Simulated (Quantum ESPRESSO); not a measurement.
Consider TiPt (Pm-3m).

```
CELL_PARAMETERS angstrom
3.19200 0.00000 0.00000
0.00000 3.19200 0.00000
0.00000 0.00000 3.19200
ATOMIC_POSITIONS crystal
Pt 0.00000 0.00000 0.00000
Ti 0.50000 0.50000 0.50000
```

Absorber: atom 2, with 8 Pt at 2.76 Å and 6 Ti at 3.19 Å (cube and octahedron, as in bcc, site symmetry m-3m). Method: Quantum ESPRESSO XSpectra, LDA, excited-electron core hole (neutral cell), 8-atom cell with 5.5 Å between holes, 5×5×5 k points, dipole transitions, Lorentzian half width 0.47 eV up to 4 eV, rising linearly to 4 eV at 25 eV, without spin-orbit coupling.

Q: Predict the near-edge structure at the Ti K edge.

Main maxima up to 30 eV above the zero (height): 0.5 eV (0.38) and 16.0 eV (1.57). A K edge sees empty p states. The weak features of the first eV are p character mixed into the empty d bands; the main 4p edge lies above them. The total-energy difference is 4971.53 eV. One term is added: -22.68 eV, since the hole is spin-paired here and a spin-polarised one costs that much less in the free atom (computed apart). The photon energy is then 4948.85 eV. The tabulated edge of the element is 4966 eV. The functional leaves an error in such absolute values: in the free atom LDA prices this hole 13.2 eV below PBE (computed apart), and PBE is itself good to a few eV.

The Ti K spectrum (energy from the energy zero of the input (xe0, at the border of filled and empty states); intensity scaled to a mean of 1 over the first 20 eV; the points at xe0, where the cut of filled states can leave a spike, are interpolated):

```tsv
E (eV)	intensity
-2.0	0.04
-1.4	0.06
-0.8	0.09
-0.2	0.20
0.4	0.37
1.0	0.28
1.6	0.21
2.2	0.23
2.8	0.36
3.4	0.51
4.0	0.53
4.6	0.55
5.2	0.55
5.8	0.60
6.4	0.61
7.0	0.70
7.6	0.78
8.2	0.87
8.8	0.96
9.4	1.05
10.0	1.15
10.6	1.23
11.2	1.28
11.8	1.34
12.4	1.39
13.0	1.43
13.6	1.46
14.2	1.49
14.8	1.53
15.4	1.56
16.0	1.57
16.6	1.56
17.2	1.52
17.8	1.46
18.4	1.40
19.0	1.34
19.6	1.30
20.2	1.26
20.8	1.24
21.4	1.22
22.0	1.21
22.6	1.20
23.2	1.18
23.8	1.17
24.4	1.16
25.0	1.15
25.6	1.14
26.2	1.13
26.8	1.13
27.4	1.13
28.0	1.13
28.6	1.14
29.2	1.15
29.8	1.16
30.4	1.16
31.0	1.17
31.6	1.17
```

Quadrupole 1s→3d transitions, which feed the pre-edge, are not in the dipole spectrum. The holes are only 5.5 Å apart, so the shape is probably not converged with cell size; no larger cell was run here. Lifetime broadening is put in by hand, and intensities beyond about 20 eV depend on it and on the partial waves. The structure is a published determination, not relaxed.

What the underlying runs cost (LDA, TiPt, cutoff 40 Ry), on shared hosts:

| program | run | atoms | k-mesh | core hole | hardware | wall time |
| --- | --- | --- | --- | --- | --- | --- |
| Quantum ESPRESSO's pw.x | SCF | 2 | 8×8×8 | – | 4 MPI ranks of Arm Neoverse V1 | 6.7 s |
| Quantum ESPRESSO's pw.x | SCF | 8 | 6×6×6 | XCH | 4 MPI ranks of Arm Neoverse V1 | 96 s |
| Quantum ESPRESSO's xspectra.x | a stored spectrum broadened anew | 8 | 5×5×5 | XCH | 1 thread of Arm Neoverse V1 | 1.7 s |

Each time is that of one step. Some steps read the files of earlier runs, which need not all be listed here.

[Banner, clock and machine lines of the logs are left out without a mark of their own.]

[Logs are printed without paths, hosts, clocks, repeated set-up lines and the standing remarks that a program may print on its own settings, such as how far it seeks lower states.]

[Hosts, paths, dates, database ids (printed as entryN), source tags and the programs' standing remarks are cut or masked in the printed files.]

[Lists of maxima count a maximum above −3 eV only where it reaches 4 % of the highest in the window and stands out from its surroundings by 2 % of it (1.5 % where it reaches 55 %); shoulders and weaker maxima are passed over, and of the rest the first, up to two pre-edge ones and the few strongest are named.]

[This study's Quantum ESPRESSO runs used version 7.5.]
